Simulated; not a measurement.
# V_N in AlN (F-43m), charge +1

One charge state (+1) of a vacancy in AlN (F-43m), run in a cell of 54 host atoms with 1 N taken out.

Method: plane-wave PAW DFT, r2SCAN and PBEsol; relaxation and single points of a defect supercell at fixed charge in a uniform background.

## 1. The structure

The cell holds 53 atoms: 27 Al and 26 N. Cell: a = 9.269 Å, b = 9.269 Å, c = 9.269 Å, α = 60.0°, β = 60.0°, γ = 60.0°. It derives from AlN (space group F-43m). Nearest the centre at fractional (0.417, 0.417, 0.417): Al28 at 1.89 Å, Al32 at 1.89 Å, Al44 at 1.89 Å, Al27 at 1.89 Å, N24 at 3.09 Å, N29 at 3.09 Å, N31 at 3.09 Å, N12 at 3.09 Å. The cell carries charge +1.

Structure file:

```xyz
53
Lattice="0.0000 6.5542 6.5542 6.5542 0.0000 6.5542 6.5542 6.5542 0.0000" Properties=species:S:1:pos:R:3 pbc="T T T"
Al    0.0000    0.0000    0.0000
N     1.0924    1.0924    1.0924
Al    2.1847    2.1847    0.0000
N     3.2771    3.2771    1.0924
Al    4.3695    4.3695    0.0000
N     5.4618    5.4618    1.0924
Al    2.1847    0.0000    2.1847
N     3.2771    1.0924    3.2771
Al    4.3695    2.1847    2.1847
N     5.4618    3.2771    3.2771
Al    6.5542    4.3695    2.1847
N     7.6466    5.4618    3.2771
Al    4.3695    0.0000    4.3695
N     5.4618    1.0924    5.4618
Al    6.5542    2.1847    4.3695
N     7.6466    3.2771    5.4618
Al    8.7389    4.3695    4.3695
N     9.8313    5.4618    5.4618
Al    0.0000    2.1847    2.1847
N     1.0924    3.2771    3.2771
Al    2.1847    4.3695    2.1847
N     3.2771    5.4618    3.2771
Al    4.3695    6.5542    2.1847
N     5.4618    7.6466    3.2771
Al    2.1847    2.1847    4.3695
N     3.2771    3.2771    5.4618
Al    4.3695    4.3695    4.3695
Al    6.5542    6.5542    4.3695
N     7.6466    7.6466    5.4618
Al    4.3695    2.1847    6.5542
N     5.4618    3.2771    7.6466
Al    6.5542    4.3695    6.5542
N     7.6466    5.4618    7.6466
Al    8.7389    6.5542    6.5542
N     9.8313    7.6466    7.6466
Al    0.0000    4.3695    4.3695
N     1.0924    5.4618    5.4618
Al    2.1847    6.5542    4.3695
N     3.2771    7.6466    5.4618
Al    4.3695    8.7389    4.3695
N     5.4618    9.8313    5.4618
Al    2.1847    4.3695    6.5542
N     3.2771    5.4618    7.6466
Al    4.3695    6.5542    6.5542
N     5.4618    7.6466    7.6466
Al    6.5542    8.7389    6.5542
N     7.6466    9.8313    7.6466
Al    4.3695    4.3695    8.7389
N     5.4618    5.4618    9.8313
Al    6.5542    6.5542    8.7389
N     7.6466    7.6466    9.8313
Al    8.7389    8.7389    8.7389
N     9.8313    9.8313    9.8313
```

Known beforehand: the electronic dielectric constant, 4.64, and the static one, 8.51, computed on the host (DFPT, PBEsol, on the r2SCAN cell), and a cell off the functional's own equilibrium shifts the ionic part.

The cell's shortest repeat is 9.3 Å.

## 2. Geometry, r2SCAN

Random displacements of about 0.05 Å break the site symmetry at the start, so that the relaxation can reach a distorted minimum if there is one. Forces are taken at one point at (¼, ¼, ¼). The cell holds 1 electron fewer than the neutral one, with a uniform background that keeps it neutral on the whole.

Input file qp1.relax/input.yaml:

```yaml
crystal:
  lattice:
    - [0.0, 2.18472995, 2.18472995]
    - [2.18472995, 0.0, 2.18472995]
    - [2.18472995, 2.18472995, 0.0]
  atoms:
    - { symbol: Al, position: [0.0, 0.0, 0.0] }
    - { symbol: "N", position: [0.25, 0.25, 0.25] }
  supercell: [3, 3, 3]
  defects: [{ vacancy: 27 }]
total_charge: 1
basis:
  ecutwfc: 500
  xc_grid: 2
hamiltonian:
  xc: r2scan
  pseudopotentials: { kind: paw, paw: { folder: soft_1 } }
kpoints:
  mp_grid: { grid: [1, 1, 1], shift: [0.25, 0.25, 0.25] }
scf:
  occupations: { method: fixed }
  max_iter: 80
output:
  forces: true
  charged_corrections: { epsilon: 4.64, static_epsilon: 8.51 }
relax:
  f_tol: 0.02
  max_steps: 80
  random_displacement: { amplitude: 0.05, seed: 1737 }
checkpoint:
  write: "../qp1.relax.run"
  compress: false
  write_wavefunctions: true
  write_every: 100000
```

Run with:

```sh
$ dft run input.yaml --threads 4 --pin off --max-ram 7536MiB --backend cpu --events-out ev --progress --plain --runs-dir out
```

Numbers of over 12 decimals in the logs are rounded to 6 here.

Output:

```text
[... repeated set-up lines and file paths are left out, and long positions are rounded to six places ...]
Engine: dft, x86_64-unknown-linux-gnu
Pseudopotentials: kind: paw
Pseudopotential: Al, paw, valence charge 3, recommended cutoff 500 eV (meta_gga), soft_1/Al.paw
Pseudopotential: N, paw, valence charge 5, recommended cutoff 500 eV (meta_gga), soft_1/N.paw
Functional definition: r2SCAN
  parameter k0 = 0.174
  parameter k1 = 0.065
  parameter a1 = 4.9479
  exchange = r2scan_x(k0 = k0, k1 = k1, a1 = a1)
  correlation = r2scan_c
Crystal: 53 atoms, lattice volume = 563.102 Å³
Basis set: ecut = 500 eV, 14331 PW (Γ), exchange–correlation on 144×144×144 points (8 copies of the dense FFT grid, shifted against one another)
Bands: 158, of which v1, the nominal top of the filled ones, is band 105 counted from 1 (104 counted from 0)
Symmetry: 1 space group operations
k-points: 1
Non-local potential: Al, projectors of the file, l = 0: 2, l = 1: 2, l = 2: 1
Non-local potential: N, projectors of the file, l = 0: 2, l = 1: 2, l = 2: 1
PAW form: soft (Blöchl's): semilocal exchange-correlation on the pseudo side does not see the compensation charge
PAW frozen core: Al, regenerated for the run's functional (the file was generated under x = pbe(κ = 0.804, μ = 0.219515), c = pbe(β = 0.066725))
PAW frozen core: N, regenerated for the run's functional (the file was generated under x = pbe(κ = 0.804, μ = 0.219515), c = pbe(β = 0.066725))
PAW one-centre angular grid: Al, 302 points (default); XC on 160 Gauss nodes
PAW one-centre angular grid: N, 302 points (default); XC on 160 Gauss nodes
Initial density: superposition of atomic densities (chi_scale 0.1, normalization cell, long waves kept (reshape's long-wave potential 0.18 eV rms))
Initial wavefunctions: pseudopotential atomic-orbital guess
Functional: x = r2scan, c = r2scan; τ floored in thin density (d = 2e-4 eV/Å³)
SCF iter   1: F=—  HF=-24715.026825 eV  |F-HF|=—  |Δ(HF+E_count)|=         —  Δρ=1.39e-1  dr2=1.37e2  dr2_τ=1.50e1  ethr=3.10e-3  ⟨swp⟩=5.0  Hψ=512  notcnv=0  defer=49
preconditioner: auto → Resta (q_TF=auto, 2.315 Å⁻¹)  ε∞=3.2  [insulator: Δε(μ)=3.894 eV  Ē_g=15.126 eV  n_scr=112 (ndim 8)  ℏωp=22.7 eV  f_vac=0.000  ε∞_Penn≈3.2]
SCF iter   2: F=—  HF=-24680.949090 eV  |F-HF|=—  |Δ(HF+E_count)|=    3.41e1  Δρ=4.74e-2  dr2=8.49e0  dr2_τ=3.09e0  ethr=3.10e-3  ⟨swp⟩=3.0  Hψ=324  notcnv=0  defer=48
SCF iter   3: F=—  HF=-24683.405116 eV  |F-HF|=—  |Δ(HF+E_count)|=    2.46e0  Δρ=2.46e-2  dr2=2.17e0  dr2_τ=1.15e-1  ethr=3.10e-3  ⟨swp⟩=3.0  Hψ=228  notcnv=0  defer=50
SCF iter   4: F=—  HF=-24683.698809 eV  |F-HF|=—  |Δ(HF+E_count)|=   2.94e-1  Δρ=2.52e-3  dr2=3.07e-2  dr2_τ=4.22e-3  ethr=1.04e-3  ⟨swp⟩=3.0  Hψ=218  notcnv=0  defer=50
SCF iter   5: F=—  HF=-24683.699013 eV  |F-HF|=—  |Δ(HF+E_count)|=   2.04e-4  Δρ=1.12e-3  dr2=6.61e-3  dr2_τ=1.10e-3  ethr=1.46e-5  ⟨swp⟩=2.0  Hψ=218  notcnv=0  defer=51
SCF iter   6: F=—  HF=-24683.698295 eV  |F-HF|=—  |Δ(HF+E_count)|=   7.18e-4  Δρ=2.38e-4  dr2=3.82e-4  dr2_τ=1.73e-5  ethr=3.15e-6  ⟨swp⟩=3.0  Hψ=265  notcnv=0  defer=51
SCF iter   7: F=—  HF=-24683.698404 eV  |F-HF|=—  |Δ(HF+E_count)|=   1.10e-4  Δρ=6.83e-5  dr2=2.43e-5  dr2_τ=3.07e-6  ethr=1.82e-7  ⟨swp⟩=2.0  Hψ=218  notcnv=0  defer=51
SCF iter   8: F=-24683.698402 eV  HF=-24683.698404 eV  |F-HF|=2.11e-6  |Δ(HF+E_count)|=   1.93e-7  Δρ=2.90e-5  dr2=4.71e-6  dr2_τ=5.86e-7  ethr=4.76e-9  ⟨swp⟩=4.0  Hψ=412  notcnv=0
SCF 1 converged in 8 iterations: F = -24683.698402 eV  dr2 = 4.71e-6
  greatest PAW one-centre occupation: 0.802 electrons in one spin orbital (limit 2), on the N atom at site 38 (counted from 0), in its partial waves of l = 0
relax step   1: F+E_penalty+E_count = -24683.69840234 eV  Δ(F+E_penalty+E_count) = +0.000e0 eV  max|allowed force component| = 1.832e0 eV/Å  Δτ_max = 0.0000 Å  (8 SCF iters, dr2 threshold 1.00e-5 eV, accepted)
[... the SCF cycles and remarks between the steps are left out from here to the last step ...]
relax step   2: F+E_penalty+E_count = -24684.91922692 eV  Δ(F+E_penalty+E_count) = -1.221e0 eV  max|allowed force component| = 1.105e0 eV/Å  Δτ_max = 0.1045 Å  (6 SCF iters, dr2 threshold 1.00e-4 eV, accepted)
relax step   3: F+E_penalty+E_count = -24685.34043804 eV  Δ(F+E_penalty+E_count) = -4.212e-1 eV  max|allowed force component| = 9.935e-2 eV/Å  Δτ_max = 0.0451 Å  (5 SCF iters, dr2 threshold 7.63e-5 eV, accepted)
relax step   4: F+E_penalty+E_count = -24685.34234493 eV  Δ(F+E_penalty+E_count) = -1.907e-3 eV  max|allowed force component| = 3.771e-2 eV/Å  Δτ_max = 0.0137 Å  (5 SCF iters, dr2 threshold 6.17e-7 eV, accepted)
relax step   5: F+E_penalty+E_count = -24685.34177829 eV  Δ(F+E_penalty+E_count) = +5.666e-4 eV  max|allowed force component| = 4.264e-2 eV/Å  Δτ_max = 0.0035 Å  (6 SCF iters, rejected (line search))
SCF iter   1: F=—  HF=-24685.343351 eV  |F-HF|=—  |Δ(HF+E_count)|=         —  Δρ=2.67e-4  dr2=4.30e-4  dr2_τ=1.15e-3  ethr=2.11e-6  ⟨swp⟩=4.0  Hψ=314  notcnv=0  defer=50
SCF iter   2: F=—  HF=-24685.343243 eV  |F-HF|=—  |Δ(HF+E_count)|=   1.08e-4  Δρ=1.45e-4  dr2=1.30e-4  dr2_τ=1.34e-6  ethr=2.05e-7  ⟨swp⟩=1.0  Hψ=166  notcnv=0  defer=47
SCF iter   3: F=—  HF=-24685.343208 eV  |F-HF|=—  |Δ(HF+E_count)|=   3.52e-5  Δρ=2.68e-5  dr2=2.54e-6  dr2_τ=3.67e-7  ethr=6.18e-8  ⟨swp⟩=2.0  Hψ=201  notcnv=0  defer=47
SCF iter   4: F=—  HF=-24685.342980 eV  |F-HF|=—  |Δ(HF+E_count)|=   2.28e-4  Δρ=1.09e-5  dr2=6.11e-7  dr2_τ=9.44e-8  ethr=1.21e-9  ⟨swp⟩=2.0  Hψ=215  notcnv=0  defer=47
SCF iter   5: F=-24685.342980 eV  HF=-24685.342980 eV  |F-HF|=1.13e-8  |Δ(HF+E_count)|=   5.37e-8  Δρ=2.75e-6  dr2=4.98e-8  dr2_τ=4.34e-9  ethr=4.76e-11  ⟨swp⟩=2.0  Hψ=481  notcnv=0
SCF 6 converged in 5 iterations: F = -24685.342980 eV  dr2 = 4.98e-8
relax step   6: F+E_penalty+E_count = -24685.34298028 eV  Δ(F+E_penalty+E_count) = -6.353e-4 eV  max|allowed force component| = 4.591e-3 eV/Å  Δτ_max = 0.0017 Å  (5 SCF iters, accepted)
NSCF: frozen V_eff on 1 k-points
the band table was solved once a step of the walk had ended and its energy, with any forces and stress, was formed, with the checks that follow a solve (944 applications of the Hamiltonian). They found nothing against the state; [...]
iter 1 solved again at ethr=2.38e-11 eV; its pass at ethr=3.10e-3 eV (dr2=4.99e-8 eV) is discarded
SCF iter   1: F=—  HF=-24685.342980 eV  |F-HF|=—  |Δ(HF+E_count)|=         —  Δρ=2.75e-6  dr2=4.99e-8  dr2_τ=4.35e-9  ethr=2.38e-11  ⟨swp⟩=1.0  Hψ=440  notcnv=0
SCF iter   2: F=-24685.342980 eV  HF=-24685.342980 eV  |F-HF|=2.61e-9  |Δ(HF+E_count)|=   3.54e-9  Δρ=1.38e-6  dr2=1.33e-8  dr2_τ=5.20e-10  ethr=2.38e-11  ⟨swp⟩=3.0  Hψ=366  notcnv=0
SCF 7 converged in 2 iterations: F = -24685.342980 eV  dr2 = 1.33e-8
NSCF: frozen V_eff on 1 k-points
the band table was solved once a step of the walk had ended and its energy, with any forces and stress, was formed, with the checks that follow a solve (636 applications of the Hamiltonian). They found nothing against the state; [...]
SCF converged after 2 iterations
Free energy (F): -24685.342980 eV
Harris-Foulkes:  -24685.342980 eV  (|F-HF|=2.61e-9)
Internal energy: -24685.342980 eV  (E = F + TS)
E sigma→0 (E₀):  -24685.342980 eV
Fermi energy:    6.918378 eV
--- Per-component energies (eV) ---
  E_band       = 286.109159
  E_kinetic    = 4112.795540
  E_local      = -5728.091575  (includes V_loc(G=0)·N_el)
  E_nonlocal   = 1139.459785
  E_hartree    = 2159.775332
  E_xc         = -2526.921894
  E_vxc        = -3079.439957  (∫ρ·V_xc dr)
  E_paw        = -16203.492040  (= ΣΔE_a)
  E_vpaw       = -641.989469  (= ΣTr[D̂ρ^β])
  E_aug_tail   = -0.000228  (compensation charges beyond the density's cutoff)
  E_vtau       = 163.824372  (kinetic-family band-sum trace: ∫τ·v_τ [+ j·A + Jᵃ·Aᵃ] dr)
  E_ewald      = -7636.476298
  E_core_change = -2.391603  (= ΣΔE_core)
  E_smearing   = -0.000000  (= −TS)
  E_closure    = 0.000000  (closes the sum)
  E_deformation_potential = 17.003305  (in the stress; not in F)
  Σ components = -24685.342980   (vs F -24685.342980, Δ=0.00e0)
--- Forces (eV/Å), atoms counted from 1 ---
  atom   1  Al     0.00142710     0.00280069     0.00139375
  atom   2  N     -0.00144305    -0.00021225    -0.00052334
  [... 9 atoms left out ...]
  atom  12  N     -0.00151356     0.00042791    -0.00002642
  [... 3 atoms left out ...]
  atom  16  N     -0.00180489     0.00126603     0.00106596
  [... 10 atoms left out ...]
  atom  27  Al     0.00222766     0.00426027     0.00207711
  atom  28  Al     0.00074229    -0.00223940    -0.00271962
  atom  29  N     -0.00161321    -0.00055851     0.00108414
  [... 1 atom left out ...]
  atom  31  N     -0.00146545     0.00147465     0.00037921
  atom  32  Al     0.00126477    -0.00335554    -0.00311381
  atom  33  N     -0.00138107    -0.00046266     0.00276747
  [... 10 atoms left out ...]
  atom  44  Al    -0.00131753     0.00136481     0.00105568
  atom  45  N     -0.00200223     0.00025781     0.00046514
  [... 8 atoms left out ...]
  max |Σ_I F_I| component: 6.10e-3 eV/Å
--- Charged-cell corrections in eV (Makov–Payne, q = +1.000 e, ε = 8.510) ---
  F (periodic)     = -24685.342980  (uncorrected; the corrections below are reported, never added to it)
  E_corr1          = +0.295917  (monopole, q²α_M/2εL)
  F Makov-Payne    = -24685.047064  (F + E_corr1; no measured alignment; for a localised charge, not one spread in a band: unchecked)
  no potential alignment in this run, which stands beside a crystal: run the host's input off dft write-host-input, and read the two finished runs by dft place-levels (neither reads a slab, a wire or a sheet, whose cell leaves a vacuum)
--- Band table (eV) ---
  k-point 0: bands = ["-8.9875", "-8.2712", "-7.9093", "-7.9093", [... 150 left out ...] "17.7178", "17.7178", "18.1949", "18.1953"]
--- Relaxed structure (6 steps of the walk, 5 accepted, 0 SCFs on fresh bases) ---
  F+E_penalty+E_count = -24685.34298028 eV   max|allowed force component| = 4.591e-3 eV/Å
  atoms:
    - { symbol: Al, position: [-0.000258, -0.000184, -9.401680995645996e-5] }
    - { symbol: N, position: [0.083455, 0.083563, 0.083646] }
    [... 9 atoms left out ...]
    - { symbol: N, position: [0.083568, 0.417384, 0.749165] }
    [... 3 atoms left out ...]
    - { symbol: N, position: [0.083554, 0.749067, 0.417466] }
    [... 10 atoms left out ...]
    - { symbol: Al, position: [0.330230, 0.330285, 0.330383] }
    - { symbol: Al, position: [0.330555, 0.330586, 0.675471] }
    - { symbol: N, position: [0.417108, 0.417188, 0.749493] }
    [... 1 atom left out ...]
    - { symbol: N, position: [0.417293, 0.749070, 0.083704] }
    - { symbol: Al, position: [0.330552, 0.675364, 0.330670] }
    - { symbol: N, position: [0.417093, 0.749383, 0.417282] }
    [... 10 atoms left out ...]
    - { symbol: Al, position: [0.675221, 0.330633, 0.330715] }
    - { symbol: N, position: [0.749274, 0.417206, 0.417289] }
    [... 8 atoms left out ...]
```

The job ended after 66 s (4 threads of Intel Xeon Platinum 8259CL at 2.50GHz (Skylake/Cascade Lake), shared host; peak memory 1.2 GiB; 3.7 min of CPU time).

Relaxation path:

| step | energy less that of the first step (eV) | largest force component (eV/Å) |
| --- | --- | --- |
| 1 | 0.0000 | 1.8316 |
| 2 | -1.2208 | 1.1048 |
| 3 | -1.6420 | 0.0993 |
| 4 | -1.6439 | 0.0377 |
| 5 | -1.6434 | 0.0426 |
| 6 | -1.6446 | 0.0046 |

Relaxation step 5 was tried and not accepted.

The atoms that moved most (Å, from the sites as typed, ahead of the random displacement, the mean shift of all atoms taken out):

| atom | dx | dy | dz | length |
| --- | --- | --- | --- | --- |
| Al27 | -0.041 | -0.041 | -0.041 | 0.071 |
| Al28 | 0.038 | 0.038 | -0.037 | 0.065 |
| Al32 | 0.038 | -0.037 | 0.038 | 0.065 |
| Al44 | -0.037 | 0.037 | 0.037 | 0.064 |
| Al30 | -0.002 | -0.012 | -0.003 | 0.012 |
| Al38 | -0.011 | -0.003 | -0.001 | 0.012 |
| Al15 | -0.003 | -0.011 | -0.001 | 0.012 |
| Al42 | -0.011 | -0.001 | -0.003 | 0.012 |

The largest force component ends at 0.0046 eV/Å, within the tolerance of 0.02 eV/Å. The energy fell by 1.64 eV, counted from the randomly displaced start.

The atoms nearest to the centre after the run:

| atom | distance (Å) |
| --- | --- |
| Al44 | 1.957 |
| Al32 | 1.958 |
| Al28 | 1.959 |
| Al27 | 1.961 |
| N26 | 3.080 |
| N10 | 3.080 |
| N22 | 3.080 |
| N43 | 3.083 |
| N39 | 3.083 |
| N31 | 3.084 |
| N16 | 3.084 |
| N24 | 3.084 |
| N12 | 3.085 |
| N45 | 3.088 |
| N33 | 3.089 |
| N29 | 3.089 |

[end of part 1 of 2]

[Logs are printed without paths, hosts, clocks, repeated set-up lines and the standing remarks that a program may print on its own settings, such as how far it seeks lower states.]

[Hosts, paths, dates, database ids (printed as entryN), source tags and the programs' standing remarks are cut or masked in the printed files.]

[A defect's name tells the site on which it was built; relaxed atoms can leave that site.]

[For some hosts the program warned that the k-mesh of the response run may be too coarse for force constants and the static dielectric constant; such warnings are not shown here.]
